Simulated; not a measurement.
# Monolayer Bi2Se3: surface electronic structure, part 2 of 3

Aim: the bands that angle-resolved photoemission would see on monolayer Bi2Se3, and the vacuum level. Spin–orbit coupling is left out of the bands unless a step names it.

DFT, PBE, plane-wave PAW, default files, scalar-relativistic.

So far, gap on the k-mesh (eV): step 2 (the crystal that the slab is cut from) 0.215.

## 4. Bands by layer

The main run: bands along the zone's path, the projected DOS and the planar potential.

input.yaml

```yaml
crystal:
  lattice:
    - [4.1430000001, 0.0, 0.0]
    - [-2.0715, 3.5879432479, 0.0]
    - [0.0, 0.0, 21.9661842666]
  atoms:
    - { symbol: Se, position: [0.3333333333, 0.6666666667, 0.6593777332] }
    - { symbol: Bi, position: [0.0, 0.0, 0.5877358464] }
    - { symbol: Se, position: [0.6666666667, 0.3333333333, 0.5] }
    - { symbol: Bi, position: [0.3333333333, 0.6666666667, 0.4122641536] }
    - { symbol: Se, position: [0.0, 0.0, 0.3406222668] }
kpoints:
  mp_grid: { grid: [6, 6, 1] }
scf:
  occupations: { method: fermi_dirac, width: 0.02 }
  n_extra_bands: 10
hamiltonian:
  xc: pbe
  pseudopotentials: { kind: paw }
output:
  forces: true
  write_potential: true
  volumetric_format: []
  efg: { contact_densities: true }
  dos:
    projected: true
    de: 0.05
    e_range: [-30, 12]
    method: { smearing: { sigma: 0.12, scheme: gaussian } }
  eigenstates:
    kpoints:
      - [0.33333333, 0.33333333, 0.0]
      - [0.31666667, 0.31666667, 0.0]
      - [0.3, 0.3, 0.0]
      - [0.28333333, 0.28333333, 0.0]
      - [0.26666667, 0.26666667, 0.0]
      - [0.25, 0.25, 0.0]
      # [... 40 more points ...]
      - [0.36666667, 0.26666667, 0.0]
      - [0.35, 0.3, 0.0]
    e_range: [-8.0, 6.0]
    unfold:
      supercell_matrix: [[1, 0, 0], [0, 1, 0], [0, 0, 1]]
      layers:
        axis: 3
        edges: [0.158524, 0.442846, 0.442946, 0.557054, 0.557154, 0.841475]
```

Command:

```
dft run input.yaml --threads 2 --pin off --max-ram 6144MiB --backend cpu --events-out ev --progress --plain --runs-dir out
```

Numbers of over 12 decimals in the logs are rounded to 6 here.

Output:

```text
[...]
Crystal: 5 atoms, lattice volume = 326.524 Å³
Basis set: ecut = 420 eV, 6289 PW (Γ), exchange–correlation on 60×60×300 points (8 copies of the dense FFT grid, shifted against one another)
Bands: 49, of which v1, the nominal top of the filled ones, is band 39 counted from 1 (38 counted from 0)
Symmetry: 12 space group operations
[...]
k-points: 7 of 36
[...]
SCF iter   1: F=—  HF=-41202.258974 eV  |F-HF|=—  |Δ(HF+E_count)|=         —  Δρ=8.27e-4  dr2=4.71e-3  ethr=1.77e-3  ⟨swp⟩=9.1  Hψ=1577  notcnv=0
[...]
SCF iter   7: F=-41202.260138 eV  HF=-41202.260138 eV  |F-HF|=1.84e-8  |Δ(HF+E_count)|=   5.43e-7  Δρ=1.80e-6  dr2=1.50e-8  ethr=1.28e-10  ⟨swp⟩=19.1  Hψ=3071  notcnv=0
SCF 1 converged in 7 iterations: F = -41202.260138 eV  dr2 = 1.50e-8
[...]
SCF converged after 7 iterations
Free energy (F): -41202.260138 eV
[...]
Internal energy: -41202.260138 eV  (E = F + TS)
E sigma→0 (E₀):  -41202.260138 eV
Fermi energy:    0.747537 eV
[...]
--- Forces (eV/Å), atoms counted from 1 ---
  atom   1  Se    -0.00000000     0.00000000     0.09678525
  atom   2  Bi     0.00000000    -0.00000000     0.09502987
  atom   3  Se    -0.00000000     0.00000000    -0.00000000
  atom   4  Bi    -0.00000000     0.00000000    -0.09502987
  atom   5  Se     0.00000000    -0.00000000    -0.09678525
  max |Σ_I F_I| component: 2.78e-17 eV/Å
[...]
atom   1  Se V_zz =    -2.821373   η = 0.0000   by run symmetry: allowed
            electrostatic potential = -4702.882796 V   contact ρ = 262891.165702 e/Å³
  atom   2  Bi V_zz =    +0.262915   η = 0.0000   by run symmetry: allowed
            electrostatic potential = -17818.828270 V   contact ρ = 17906691.256610 e/Å³
  atom   3  Se V_zz =    +7.730958   η = 0.0000   by run symmetry: allowed
            electrostatic potential = -4702.932503 V   contact ρ = 262886.012751 e/Å³
  atom   4  Bi V_zz =    +0.262915   η = 0.0000   by run symmetry: allowed
            electrostatic potential = -17818.828270 V   contact ρ = 17906691.256610 e/Å³
  atom   5  Se V_zz =    -2.821373   η = 0.0000   by run symmetry: allowed
            electrostatic potential = -4702.882796 V   contact ρ = 262891.165702 e/Å³
--- Band table (eV; the first three rows and the last of 7) ---
  k-point 0: bands = [... 35 lower, -0.4101, -0.3375, -0.3375, -0.0640, 1.2153, 2.4760, 2.4760, 2.9770, ... 6 higher]
  k-point 1: bands = [... 35 lower, -0.9453, -0.2841, -0.0273, 0.2439, 1.9525, 2.7693, 2.8340, 3.1552, ... 6 higher]
  k-point 2: bands = [... 35 lower, -1.1703, -0.7443, -0.4040, 0.0566, 2.0221, 3.1329, 3.3119, 3.8111, ... 6 higher]
  k-point 6: bands = [... 35 lower, -1.9330, -0.9751, -0.0649, -0.0649, 2.6671, 3.4295, 3.4295, 4.7170, ... 6 higher]
```

Run time: 37 s. Hardware: 2 threads of Arm Neoverse N1, shared host; peak memory 0.77 GiB; 72 s of CPU time.

Numbers from this step:

```
free energy                                    : -41202.2601 eV
Fermi energy                                   : 0.7475 eV
gap on the k-mesh                              : 0.9714 eV
share of occupied states in no projected shell : 0.0038 of the occupied states in the window
ionisation potential, upper face               : 5.961 eV
ionisation potential, lower face               : 5.961 eV
gap on the path                                : 0.905 eV
```

A(k,E), total over k along the path and E. Zero: valence-band maximum.

Ten even steps from '_' (0.02 eV⁻¹) to '@' (6.11 eV⁻¹), each cell a mean:
```
++======----..______________________..------------::..::--==
....::::::::--==::______________::----::::::::::::==----::..
....__....::..::==--::......----------::::::::::::..........
======----------::--==++==++==::------==========--::::::--==
::::::--====----==--::::--::--====--::..........::--==--::::
____________..::--==----------::::::..........::::..________
__________________..::::....::......________________________
______________________..::..________________________________
____________....::::::................______________________
==============------==++++++++++==--::----::::::::::----====
....::--::::::----++++%%@@%%++----==================--::....
::........::::--==++####**####**======----::::::::........::
--::::::::--==++======::..::--==**==------------------------
::::--==++++--::--::__________::::--========--::::::::::::::
::--==--::..::--..______________......::::--====++++==----::
==--::::--==::____________________..::..__________..::--====
::----::..____________________________..::....__......::::::
____________________________________________..........______
____________________________________________________________
____________________________________________________________
____________________________________________________________
____________________________________________________________
```
Columns: k along the path (Å⁻¹) from 0 to 2.39; rows upwards: E (eV) from -7.20 to 4.97.

A(k,E), top over k along the path and E. Zero: valence-band maximum.

Values in eV⁻¹, 12 rows by 16 columns, each cell a mean:
```
0.72 0.73 0.63 0.56 0.26 0.10 0.09 0.09 0.16 0.42 0.67 0.65 0.63 0.70 0.63 0.70
0.62 0.47 0.50 0.60 0.78 0.86 0.74 0.77 0.71 0.69 0.68 0.65 0.61 0.46 0.47 0.61
0.53 0.73 0.87 0.85 0.87 0.72 0.89 0.82 0.91 0.70 0.50 0.49 0.53 0.73 0.72 0.54
0.07 0.06 0.08 0.12 0.26 0.48 0.37 0.45 0.38 0.34 0.34 0.33 0.33 0.15 0.07 0.07
0.13 0.13 0.16 0.29 0.44 0.42 0.31 0.36 0.38 0.32 0.19 0.10 0.09 0.11 0.13 0.12
0.60 0.72 0.77 0.70 0.73 1.14 1.85 1.46 0.89 0.79 0.75 0.79 0.79 0.75 0.70 0.60
0.56 0.50 0.51 0.82 1.16 1.23 0.88 1.12 1.30 0.99 0.88 0.82 0.79 0.68 0.50 0.54
0.77 0.91 0.96 0.76 0.59 0.22 0.07 0.11 0.39 0.66 0.81 0.80 0.83 0.83 0.82 0.78
0.72 0.61 0.54 0.41 0.09 0.03 0.03 0.03 0.05 0.24 0.30 0.27 0.27 0.37 0.59 0.72
0.20 0.12 0.06 0.03 0.02 0.02 0.01 0.01 0.02 0.03 0.09 0.23 0.25 0.25 0.24 0.21
0.02 0.02 0.02 0.01 0.01 0.01 0.01 0.01 0.01 0.01 0.02 0.02 0.02 0.02 0.02 0.02
0.01 0.01 0.01 0.01 0.01 0.01 0.01 0.01 0.01 0.01 0.01 0.01 0.01 0.01 0.01 0.01
```
Columns: k along the path (Å⁻¹) from 0 to 2.39; rows upwards: E (eV) from -7.20 to 4.97.

A(k,E), middle over k along the path and E. Zero: valence-band maximum.

Ten even steps from '0' (0.00 eV⁻¹) to '9' (1.55 eV⁻¹), each cell a mean:
```
765554200000000000255555542357
223322452100000023322222344422
100122224431113433333333211111
333222332345453233333333222223
111223233222422432111111122211
000000123433233221111111110000
000000000122123210000000000000
000000000001320000000000000000
000001122211111122100000000000
555555543445555654333322234555
223433345667885335556677665322
321111244579999632232222211123
111113544663235686421111122211
112354225310001233566543321111
124321452000000022123355665321
864456310000000001311000113578
344420000000000000023211122333
000000000000000000000122221000
000000000000000000000000000000
000000000000000000000000000000
000000000000000000000000000000
000000000000000000000000000000
```
Columns: k along the path (Å⁻¹) from 0 to 2.39; rows upwards: E (eV) from -7.20 to 4.97.

Peaks of A(k,E) at the labelled points: for each region the eleven nearest the zero at most, each over 6 % of that point's highest, and the highest may be left out; weight and spread sum the levels within three half widths or 0.3 eV, so near peaks share levels. Peaks of the spectral function, the first 40 of 82 rows:

| point | weight on | E (eV) | A (1/eV) | weight near the peak | rms spread of levels (eV) |
| --- | --- | --- | --- | --- | --- |
| K | total | -4.18 | 2.516 | 1 | 0 |
| K | total | -3.66 | 4.623 | 2 | 0 |
| K | total | -3.14 | 2.616 | 1 | 0 |
| K | total | -2.18 | 4.437 | 2 | 0 |
| K | total | -1.22 | 2.382 | 1 | 0 |
| K | total | -0.32 | 4.355 | 2 | 0 |
| K | total | 2.42 | 2.334 | 1 | 0 |
| K | total | 3.18 | 4.402 | 2 | 0 |
| K | total | 4.48 | 2.72 | 3 | 0.192 |
| K | total | 4.88 | 4.542 | 3 | 0.192 |
| K | top | -4.18 | 0.877 | 0.363 | 0 |
| K | top | -3.66 | 1.151 | 0.468 | 0 |
| K | top | -3.14 | 1.161 | 0.479 | 0 |
| K | top | -2.18 | 1.941 | 0.883 | 0 |
| K | top | -1.22 | 0.752 | 0.308 | 0 |
| K | top | -0.32 | 1.4 | 0.641 | 0 |
| K | top | 2.42 | 1.012 | 0.438 | 0 |
| K | top | 3.18 | 1.769 | 0.805 | 0 |
| K | top | 4.48 | 0.958 | 0.955 | 0.198 |
| K | top | 4.88 | 1.362 | 0.955 | 0.198 |
| K | middle | -4.18 | 0.761 | 0.274 | 0 |
| K | middle | -3.66 | 2.319 | 1.064 | 0 |
| K | middle | -2.18 | 0.554 | 0.233 | 0 |
| K | middle | -1.22 | 0.878 | 0.383 | 0 |
| K | middle | -0.32 | 1.553 | 0.717 | 0 |
| K | middle | 2.42 | 0.309 | 0.123 | 0 |
| K | middle | 3.18 | 0.86 | 0.388 | 0 |
| K | middle | 4.5 | 0.802 | 1.089 | 0.176 |
| K | middle | 4.88 | 1.817 | 1.089 | 0.176 |
| Γ | total | -1.62 | 2.993 | 3 | 0.199 |
| Γ | total | -1.18 | 6.005 | 4 | 0.134 |
| Γ | total | -0.94 | 6.595 | 7 | 0.253 |
| Γ | total | -0.62 | 7.528 | 6 | 0.221 |
| Γ | total | 0.96 | 2.353 | 1 | 0 |
| Γ | total | 2.24 | 4.578 | 2 | 0 |
| Γ | total | 2.72 | 2.861 | 1 | 0 |
| Γ | total | 3.24 | 4.556 | 2 | 0 |
| Γ | top | -1.62 | 0.835 | 0.775 | 0.199 |
| Γ | top | -0.94 | 2.793 | 2.517 | 0.23 |
| Γ | top | -0.62 | 2.702 | 2.43 | 0.232 |

The DOS has structure finer than the step of the table below, so its rows give means over 1 eV, whole bins alone (the curve runs from -24.4 to 6.23 eV). Peaks (eV: height): total -22.5: 87.6; Se 4p -1.9: 5.13, -1.0: 5.56, -0.6: 6.23, -0.2: 7.15; Se 4s -12.9: 1.73, -11.7: 6.27, -9.2: 0.960; Bi 6p -3.0: 2.15, 2.5: 4.71, 2.9: 3.21, 4.4: 3.21; Bi 6s -10.0: 2.48, -9.7: 2.99, -9.2: 1.72, -0.2: 0.895.

Table of DOS by E, zero at the valence-band maximum; means over each step; values in states/eV/cell:

| E (eV) | total | Se 4p | Se 4s | Bi 6p | Bi 6s | Bi 5d |
| --- | --- | --- | --- | --- | --- | --- |
| -23 | 8.62 | 0.00825 | 0.00516 | 6.8e-4 | 5.0e-5 | 8.61 |
| -22 | 11.4 | 0.00973 | 0.00518 | 8.3e-4 | 5.4e-5 | 11.4 |
| -21 | 0 | 0 | 0 | 0 | 0 | 0 |
| -20 | 0 | 0 | 0 | 0 | 0 | 0 |
| -19 | 0 | 0 | 0 | 0 | 0 | 0 |
| -18 | 0 | 0 | 0 | 0 | 0 | 0 |
| -17 | 0 | 0 | 0 | 0 | 0 | 0 |
| -16 | 0 | 0 | 0 | 0 | 0 | 0 |
| -15 | 0 | 0 | 0 | 0 | 0 | 0 |
| -14 | 0.103 | 0.00284 | 0.0580 | 0.00319 | 0.0389 | 0 |
| -13 | 1.44 | 0.0554 | 0.830 | 0.122 | 0.431 | 5.3e-4 |
| -12 | 4.26 | 0.0571 | 3.37 | 0.415 | 0.400 | 0.00901 |
| -11 | 0.198 | 6.7e-4 | 0.177 | 0.0160 | 0.00309 | 6.3e-4 |
| -10 | 2.16 | 0.219 | 0.349 | 0.0246 | 1.56 | 9.2e-4 |
| -9 | 1.46 | 0.129 | 0.445 | 0.0263 | 0.853 | 5.8e-4 |
| -8 | 0.384 | 0.0243 | 0.152 | 0.00233 | 0.205 | 0 |
| -7 | 0 | 0 | 0 | 0 | 0 | 0 |
| -6 | 0 | 0 | 0 | 0 | 0 | 0 |
| -5 | 0.124 | 0.0645 | 0.00311 | 0.0552 | 3.0e-5 | 0 |
| -4 | 1.75 | 0.957 | 0.0310 | 0.746 | 0.00672 | 7.6e-4 |
| -3 | 3.79 | 2.23 | 0.0837 | 1.41 | 0.0373 | 0.00214 |
| -2 | 4.92 | 3.23 | 0.115 | 1.48 | 0.0439 | 0.00374 |
| -1 | 4.41 | 3.95 | 0.0230 | 0.311 | 0.0735 | 0.00720 |
| 0 | 3.01 | 2.57 | 0.0101 | 0.103 | 0.283 | 0.00245 |
| 1 | 0.0651 | 0.00535 | 0.0103 | 0.0465 | 8.5e-4 | 0 |
| 2 | 2.30 | 0.674 | 0.137 | 1.39 | 0.0129 | 7.7e-4 |
| 3 | 4.59 | 1.56 | 0.112 | 2.67 | 0.0305 | 0.00103 |
| 4 | 3.14 | 1.16 | 0.0352 | 1.76 | 0.00331 | 1.0e-4 |
| 5 | 2.79 | 0.813 | 0.0190 | 0.968 | 6.5e-4 | 0 |

Simulated valence spectra by photon energy, shown to 13 eV, since a deeper line would dwarf them at some energies; the 100 % can be that line's tail at the edge; this run's widths, added to any smearing of the DOS itself: Gaussian 0.15 eV, Lorentzian 0.05 eV plus 0.08 an eV of depth. Intensity against binding energy, zero at the valence-band maximum; values in % of the maximum within 13 eV:

| binding energy (eV) | 21.2 eV | 150 eV | 600 eV | 1486.7 eV | 9251.7 eV |
| --- | --- | --- | --- | --- | --- |
| -1.0 | 1.22 | 1.81 | 1.81 | 2.29 | 2.12 |
| -0.5 | 2.52 | 3.12 | 3.11 | 3.61 | 3.13 |
| 0.0 | 54.8 | 55.2 | 55.1 | 55.3 | 42.3 |
| 0.5 | 75.7 | 74.4 | 75.0 | 73.9 | 47.7 |
| 1.0 | 73.1 | 71.0 | 70.9 | 69.9 | 43.3 |
| 1.5 | 49.4 | 47.2 | 45.6 | 47.3 | 41.0 |
| 2.0 | 72.5 | 67.6 | 65.0 | 68.4 | 64.0 |
| 2.5 | 52.6 | 48.3 | 46.5 | 49.9 | 49.9 |
| 3.0 | 57.1 | 51.8 | 49.8 | 53.9 | 56.2 |
| 3.5 | 38.0 | 33.5 | 32.7 | 36.0 | 38.7 |
| 4.0 | 21.0 | 19.1 | 18.6 | 20.9 | 23.2 |
| 4.5 | 14.5 | 13.7 | 13.3 | 15.3 | 17.3 |
| 5.0 | 3.66 | 4.76 | 4.58 | 5.77 | 6.64 |
| 5.5 | 1.71 | 3.32 | 3.16 | 4.28 | 5.13 |
| 6.0 | 1.14 | 3.12 | 2.93 | 4.11 | 5.17 |
| 6.5 | 0.916 | 3.35 | 3.08 | 4.38 | 5.85 |
| 7.0 | 0.879 | 4.00 | 3.60 | 5.09 | 7.33 |
| 7.5 | 1.09 | 5.68 | 4.94 | 6.84 | 10.9 |
| 8.0 | 1.87 | 10.2 | 8.56 | 11.4 | 20.4 |
| 8.5 | 2.93 | 14.9 | 12.5 | 16.4 | 31.0 |
| 9.0 | 5.39 | 24.5 | 20.4 | 26.6 | 53.1 |
| 9.5 | 7.35 | 30.3 | 25.7 | 33.5 | 69.3 |
| 10.0 | 6.65 | 27.0 | 23.1 | 30.4 | 62.6 |
| 10.5 | 3.04 | 20.5 | 16.7 | 22.0 | 40.3 |
| 11.0 | - | 27.8 | 21.0 | 26.7 | 44.1 |
| 11.5 | - | 56.3 | 40.6 | 50.2 | 81.9 |
| 12.0 | - | 65.7 | 47.5 | 58.7 | 96.8 |
| 12.5 | - | 46.6 | 34.5 | 43.4 | 72.1 |

Maxima picked by a test of local sharpness, so broad peaks and shoulders can be missing; peaks within 0.45 eV of a curve's cut are left out. Valence peaks, by row, the first 40 of 48 rows:

| photon energy (eV) | binding energy (eV) | height (% of the maximum within 13 eV) | main shell | its share (%) |
| --- | --- | --- | --- | --- |
| 21.2 | 9.696 | 7.63 | Bi 6s | 56.93 |
| 21.2 | 4.196 | 24.15 | Se 4p | 64.84 |
| 21.2 | 2.946 | 58.05 | Se 4p | 70.48 |
| 21.2 | 2.246 | 67.61 | Se 4p | 74.36 |
| 21.2 | 1.846 | 80.93 | Se 4p | 77.4 |
| 21.2 | 0.9463 | 76.24 | Se 4p | 95.97 |
| 21.2 | 0.5963 | 86.99 | Se 4p | 97.32 |
| 21.2 | 0.1963 | 100 | Se 4p | 94.52 |
| 150 | 22.5 | 302.1 | Bi 5d | 99.84 |
| 150 | 11.85 | 68.61 | Se 4s | 89.26 |
| 150 | 9.596 | 30.67 | Se 4s | 51.96 |
| 150 | 4.196 | 21.68 | Se 4p | 68.43 |
| 150 | 2.946 | 52.82 | Se 4p | 74.68 |
| 150 | 2.246 | 63.01 | Se 4p | 77.69 |
| 150 | 1.846 | 75.06 | Se 4p | 81.03 |
| 150 | 0.9463 | 74.15 | Se 4p | 95 |
| 150 | 0.5963 | 85.08 | Se 4p | 95.43 |
| 150 | 0.1963 | 100 | Se 4p | 91.23 |
| 600 | 22.5 | 343.2 | Bi 5d | 99.89 |
| 600 | 11.85 | 49.37 | Se 4s | 84.61 |
| 600 | 9.646 | 26.08 | Se 4s | 40.8 |
| 600 | 4.196 | 21.06 | Se 4p | 72.36 |
| 600 | 2.946 | 50.73 | Se 4p | 78.08 |
| 600 | 2.246 | 60.13 | Se 4p | 80.71 |
| 600 | 1.846 | 72.32 | Se 4p | 83.67 |
| 600 | 0.9463 | 74.23 | Se 4p | 95.45 |
| 600 | 0.5963 | 85.82 | Se 4p | 95.64 |
| 600 | 0.1963 | 100 | Se 4p | 91.47 |
| 1487 | 22.5 | 618 | Bi 5d | 99.93 |
| 1487 | 11.85 | 60.79 | Se 4s | 80.5 |
| 1487 | 9.646 | 34.09 | Bi 6s | 44.55 |
| 1487 | 4.196 | 23.73 | Se 4p | 61.58 |
| 1487 | 2.946 | 54.86 | Se 4p | 68.9 |
| 1487 | 2.246 | 63.85 | Se 4p | 72.33 |
| 1487 | 1.846 | 75.74 | Se 4p | 76.09 |
| 1487 | 0.9463 | 72.98 | Se 4p | 92.66 |
| 1487 | 0.5963 | 84.25 | Se 4p | 93.09 |
| 1487 | 0.1963 | 100 | Se 4p | 87.25 |
| 9252 | 22.5 | 539.6 | Bi 5d | 99.88 |
| 9252 | 11.85 | 100 | Se 4s | 78.2 |

From the valence-band maximum. Table of planar mean, electrostatic potential by z:

| z (Å) | planar mean, electrostatic potential (eV) |
| --- | --- |
| 0 | 5.96 |
| 1 | 5.96 |
| 2 | 5.96 |
| 3 | 5.96 |
| 4 | 5.96 |
| 5 | 5.94 |
| 6 | 5.52 |
| 7 | 0.261 |
| 8 | -2.81 |
| 9 | -11.8 |
| 10 | -0.756 |
| 11 | -0.968 |
| 12 | -0.857 |
| 13 | -11.8 |
| 14 | -2.68 |
| 15 | 0.434 |
| 16 | 5.56 |
| 17 | 5.94 |
| 18 | 5.96 |
| 19 | 5.96 |
| 20 | 5.96 |
| 21 | 5.96 |

Shapes are the site's partial DOS without matrix elements, which overweights lines from ligand s bands. The intensity by emission energy less the core level's binding energy, zero at the valence-band maximum; read off at these points; values in % of the unpolarised maximum:

| emission energy less the core level's binding energy (eV) | Se K-beta valence | Se K-beta valence, E along x | Se K-beta valence, E along y | Se K-beta valence, E along z | Se L3-N1 |
| --- | --- | --- | --- | --- | --- |
| -24.0 | 0.624 | 0.621 | 0.621 | 0.630 | 1.03 |
| -23.0 | 0.716 | 0.712 | 0.712 | 0.722 | 1.28 |
| -22.0 | 0.783 | 0.779 | 0.779 | 0.790 | 1.51 |
| -21.0 | 0.828 | 0.824 | 0.824 | 0.837 | 1.74 |
| -20.0 | 0.892 | 0.887 | 0.887 | 0.902 | 2.12 |
| -19.0 | 0.991 | 0.984 | 0.984 | 1.00 | 2.73 |
| -18.0 | 1.13 | 1.12 | 1.12 | 1.15 | 3.68 |
| -17.0 | 1.32 | 1.30 | 1.30 | 1.35 | 5.29 |
| -16.0 | 1.59 | 1.56 | 1.56 | 1.64 | 8.27 |
| -15.0 | 1.98 | 1.93 | 1.93 | 2.08 | 14.8 |
| -14.0 | 2.59 | 2.50 | 2.50 | 2.77 | 31.2 |
| -13.0 | 3.40 | 3.30 | 3.30 | 3.59 | 66.0 |
| -12.0 | 4.25 | 4.26 | 4.26 | 4.25 | 99.6 |
| -11.0 | 5.40 | 5.58 | 5.58 | 5.03 | 70.2 |
| -10.0 | 6.95 | 7.20 | 7.20 | 6.45 | 42.8 |
| -9.0 | 7.86 | 7.91 | 7.91 | 7.77 | 32.9 |
| -8.0 | 8.55 | 8.51 | 8.51 | 8.65 | 19.0 |
| -7.0 | 10.7 | 10.7 | 10.7 | 10.7 | 9.60 |
| -6.0 | 16.1 | 16.2 | 16.2 | 15.8 | 5.84 |
| -5.0 | 27.7 | 28.1 | 28.1 | 27.1 | 4.75 |
| -4.0 | 48.0 | 48.7 | 48.7 | 46.5 | 5.35 |
| -3.0 | 72.8 | 73.3 | 73.3 | 71.7 | 7.16 |
| -2.0 | 92.9 | 91.6 | 91.6 | 95.5 | 7.41 |
| -1.2 | 99.9 | 97.1 | 97.1 | 106 | 4.88 |
| -1.0 | 99.6 | 96.9 | 96.9 | 105 | 4.24 |
| 0.0 | 77.1 | 76.6 | 76.6 | 77.9 | 2.33 |
| 1.0 | 40.1 | 40.2 | 40.2 | 40.0 | 1.38 |

Window up to 6.2 eV. Shell moments, by row:

| element | shell | occupied states an atom | centre of occupied part (eV) | rms width of occupied part (eV) | centre up to the window's top (eV) | rms width up to the window's top (eV) |
| --- | --- | --- | --- | --- | --- | --- |
| Se | 4s | 1.887 | -11.17 | 2.32 | -10.44 | 3.838 |
| Se | 4p | 4.5 | -1.991 | 2.137 | -0.68 | 3.035 |
| Bi | 6s | 1.97 | -9.199 | 3.315 | -9.053 | 3.548 |
| Bi | 6p | 2.358 | -3.862 | 3.261 | 0.4016 | 4.172 |
| Bi | 5d | 9.999 | -22.46 | 0.6616 | -22.45 | 0.7072 |

(Continued in part 3 of 3.)

[Logs are printed without paths, hosts, clocks, repeated set-up lines and the standing remarks that a program may print on its own settings, such as how far it seeks lower states.]

[Hosts, paths, dates, database ids (printed as entryN), source tags and the programs' standing remarks are cut or masked in the printed files.]

[Maps of the electrostatic potential energy from the program leave out the sawtooth potential of an applied field or a dipole correction, so their vacuum need not be flat; work functions include it.]
